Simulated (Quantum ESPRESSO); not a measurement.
# ZnO (zincite): the gap against the share of exact exchange

How does the gap of ZnO (zincite) depend on the share of exact exchange in a hybrid functional?

Method: DFT PBE, scalar-relativistic, plane waves, PseudoDojo norm-conserving pseudopotentials, table sr-pbe-0.4.1-standard, in the first sound run; inputs show where later runs differ, in Quantum ESPRESSO 7.5.

Report form: the programs' logs are mostly left out.

## (1) Set-up

Symmetry: P6_3mc, No. 186, hexagonal system. Conventional cell: a = 3.249 Å, b = 3.249 Å, c = 5.206 Å, α = 90.00°, β = 90.00°, γ = 120.00°. Zn has 4 O at 1.97 to 1.98 Å nearest. Nearest to O lie 4 Zn at 1.97 to 1.98 Å. Farther neighbours and most contacts between anions are not listed.

## (2) Ground state

The semilocal ground state, on a finer mesh, as the point of departure.

Contents of scf.in:

```
&control
   calculation = 'scf'
   prefix = 'x'
   outdir = './tmp'
   pseudo_dir = './pseudo'
   tprnfor = .true.
   tstress = .true.
/
&system
   ibrav = 0
   nat = 4
   ntyp = 2
   ecutwfc = 84.0
   occupations = 'fixed'
   nbnd = 28
/
&electrons
   conv_thr = 1.0d-12
   mixing_beta = 0.7
   electron_maxstep = 100
/
ATOMIC_SPECIES
 Zn     65.3800  Zn.upf
 O      15.9990  O.upf
CELL_PARAMETERS angstrom
     3.249308000    0.000000000    0.000000000
    -1.624654000    2.813983000    0.000000000
     0.000000000    0.000000000    5.205709000
ATOMIC_POSITIONS crystal
 Zn     0.333333000   0.666667000   0.500000000
 Zn     0.666667000   0.333333000   0.000000000
 O      0.666667000   0.333333000   0.379010000
 O      0.333333000   0.666667000   0.879010000
K_POINTS automatic
 9 9 6 0 0 0
```

Run with:

```bash
$ OMP_NUM_THREADS=1 mpirun -n 8 pw.x -nk 8 -in scf.in > scf.out
```

Elapsed: 13 s, on 8 MPI ranks of Intel Xeon at 2.60GHz (Ice Lake), shared host; peak memory 0.09 GiB.

Numbers from this step:

```
free energy                  : -12278.0176 eV
energy per atom              : -3069.5044 eV
volume per atom              : 11.90 Å³
pressure                     : 4.950 GPa
gap on the ground-state mesh : 0.8716 eV
```

Force by atom:

| atom | x (eV/Å) | y (eV/Å) | z (eV/Å) | size |
| --- | --- | --- | --- | --- |
| Zn1 | 0.0000 | 0.0000 | -0.0732 | 0.0732 |
| Zn2 | 0.0000 | 0.0000 | -0.0732 | 0.0732 |
| O3 | 0.0000 | 0.0000 | 0.0732 | 0.0732 |
| O4 | 0.0000 | 0.0000 | 0.0732 | 0.0732 |

At this level the gap is 0.87 eV on the k-mesh of the self-consistent run, which can miss the band edges.

## (3) Hybrid run, α = 0.01

A share α of the semilocal exchange (in the screened form, of its short-range part) is replaced by exact exchange; cell, mesh and files are the same in all hybrid runs, which are listed by α.

This step: DFT HSE-type hybrid, scalar-relativistic, plane waves, PseudoDojo norm-conserving pseudopotentials, table sr-pbe-0.4.1-standard (Quantum ESPRESSO 7.5).

Edit scf.in of step 2 so:

```diff
@@ -5,4 +5,4 @@
    pseudo_dir = './pseudo'
-   tprnfor = .true.
-   tstress = .true.
+   tprnfor = .false.
+   tstress = .false.
 /
@@ -13,7 +13,13 @@
    ecutwfc = 84.0
+   input_dft = 'hse'
    occupations = 'fixed'
    nbnd = 28
+   nqx1 = 3
+   nqx2 = 3
+   nqx3 = 2
+   ecutfock = 126
+   exx_fraction = 0.01
 /
 &electrons
-   conv_thr = 1.0d-12
+   conv_thr = 1.0d-08
    mixing_beta = 0.7
@@ -34,2 +40,2 @@
 K_POINTS automatic
- 9 9 6 0 0 0
+ 6 6 4 0 0 0
```

Elapsed: 76 s, on 8 MPI ranks; peak memory 1.4 GiB.

Numbers from this step:

* free energy: -12275.8279 eV
* energy per atom: -3068.9570 eV
* gap on the mesh of this run: 0.9359 eV

At α = 0.01 the gap is 0.936 eV.

## (4) Hybrid run, α = 0.05

Against step 3, at the same geometry, the exact exchange changes.

Edit scf.in of step 3 so:

```diff
@@ -20,3 +20,3 @@
    ecutfock = 126
-   exx_fraction = 0.01
+   exx_fraction = 0.05
 /
```

Elapsed: 97 s, on 8 MPI ranks; peak memory 1.4 GiB; 13 min of CPU time.

At α = 0.05 the gap is 1.199 eV, +263 meV from α = 0.01.

## (5) Hybrid run, α = 0.1

Against step 4, at the same geometry, the exact exchange changes.

Edit scf.in of step 4 so:

```diff
@@ -20,3 +20,3 @@
    ecutfock = 126
-   exx_fraction = 0.05
+   exx_fraction = 0.1
 /
```

Elapsed: 93 s, on 8 MPI ranks; peak memory 1.4 GiB; 12 min of CPU time.

At α = 0.1 the gap is 1.532 eV, +334 meV from α = 0.05.

## (6) Hybrid run, α = 0.15

The geometry of step 5 again, with the exact exchange changed.

Edit scf.in of step 5 so:

```diff
@@ -20,3 +20,3 @@
    ecutfock = 126
-   exx_fraction = 0.1
+   exx_fraction = 0.15
 /
```

Run time: 1.9 min. Hardware: 8 MPI ranks; peak memory 1.4 GiB.

At α = 0.15 the gap is 1.872 eV, +339 meV from α = 0.1.

## (7) Hybrid run, α = 0.2

Against step 6, at the same geometry, the exact exchange changes.

Edit scf.in of step 6 so:

```diff
@@ -20,3 +20,3 @@
    ecutfock = 126
-   exx_fraction = 0.15
+   exx_fraction = 0.2
 /
```

Elapsed: 2 min, on 8 MPI ranks; peak memory 1.4 GiB; 16 min of CPU time.

At α = 0.2 the gap is 2.216 eV, +344 meV from α = 0.15.

## (8) Hybrid run, α = 0.25

The geometry of step 7 again, with the exact exchange changed.

Edit scf.in of step 7 so:

```diff
@@ -20,3 +20,3 @@
    ecutfock = 126
-   exx_fraction = 0.2
+   exx_fraction = 0.25
 /
```

Elapsed: 2.4 min, on 8 MPI ranks; peak memory 1.4 GiB; 19 min of CPU time.

At α = 0.25 the gap is 2.565 eV, +349 meV from α = 0.2.

## (9) Hybrid run, α = 0.3

Against step 8, at the same geometry, the exact exchange changes.

Edit scf.in of step 8 so:

```diff
@@ -20,3 +20,3 @@
    ecutfock = 126
-   exx_fraction = 0.25
+   exx_fraction = 0.3
 /
```

The job ended after 2.4 min (8 MPI ranks; peak memory 1.4 GiB; 19 min of CPU time).

At α = 0.3 the gap is 2.919 eV, +354 meV from α = 0.25.

## (10) Hybrid run, α = 0.35

Against step 9, at the same geometry, the exact exchange changes.

Edit scf.in of step 9 so:

```diff
@@ -20,3 +20,3 @@
    ecutfock = 126
-   exx_fraction = 0.3
+   exx_fraction = 0.35
 /
```

Run time: 2.4 min. Hardware: 8 MPI ranks; peak memory 1.4 GiB; 19 min of CPU time.

At α = 0.35 the gap is 3.277 eV, +358 meV from α = 0.3.

## (11) Hybrid run, α = 0.4

Against step 10, at the same geometry, the exact exchange changes.

Edit scf.in of step 10 so:

```diff
@@ -20,3 +20,3 @@
    ecutfock = 126
-   exx_fraction = 0.35
+   exx_fraction = 0.4
 /
```

It took 2.8 min on 8 MPI ranks; peak memory 1.4 GiB.

At α = 0.4 the gap is 3.639 eV, +362 meV from α = 0.35.

## (12) Hybrid run, α = 0.45

The geometry of step 11 again, with the exact exchange changed.

Edit scf.in of step 11 so:

```diff
@@ -20,3 +20,3 @@
    ecutfock = 126
-   exx_fraction = 0.4
+   exx_fraction = 0.45
 /
```

The job ended after 2.7 min (8 MPI ranks; peak memory 1.4 GiB; 22 min of CPU time).

At α = 0.45 the gap is 4.005 eV, +366 meV from α = 0.4.

## (13) Outcome

```json
{
 "α = 0.01": "gap 0.936 eV",
 "α = 0.05": "gap 1.199 eV",
 "α = 0.1": "gap 1.532 eV",
 "α = 0.15": "gap 1.872 eV",
 "α = 0.2": "gap 2.216 eV",
 "α = 0.25": "gap 2.565 eV",
 "α = 0.3": "gap 2.919 eV",
 "α = 0.35": "gap 3.277 eV",
 "α = 0.4": "gap 3.639 eV",
 "α = 0.45": "gap 4.005 eV"
}
```

What this shows: The gap grows almost linearly with the share α of exact exchange: E_g = 0.84 eV + 6.98 eV · α, with a largest miss of 27 meV. The exchange is screened beyond 1/ω with ω = 0.106 per bohr, so only its short-range part is mixed in. The gap is read on the 6×6×4 mesh, with exchange summed on 3×3×2 points; an extremum off the mesh would lower it, and a coarse exchange sum shifts gap and slope. Total energies of these runs are not comparable with the semilocal one. The pseudopotentials and their core corrections were made with PBE.

[Launcher and loader lines and one remark on files are left out of these logs.]

[Logs are printed without paths, hosts, clocks, repeated set-up lines and the standing remarks that a program may print on its own settings, such as how far it seeks lower states.]

[Hosts, paths, dates, database ids (printed as entryN), source tags and the programs' standing remarks are cut or masked in the printed files.]
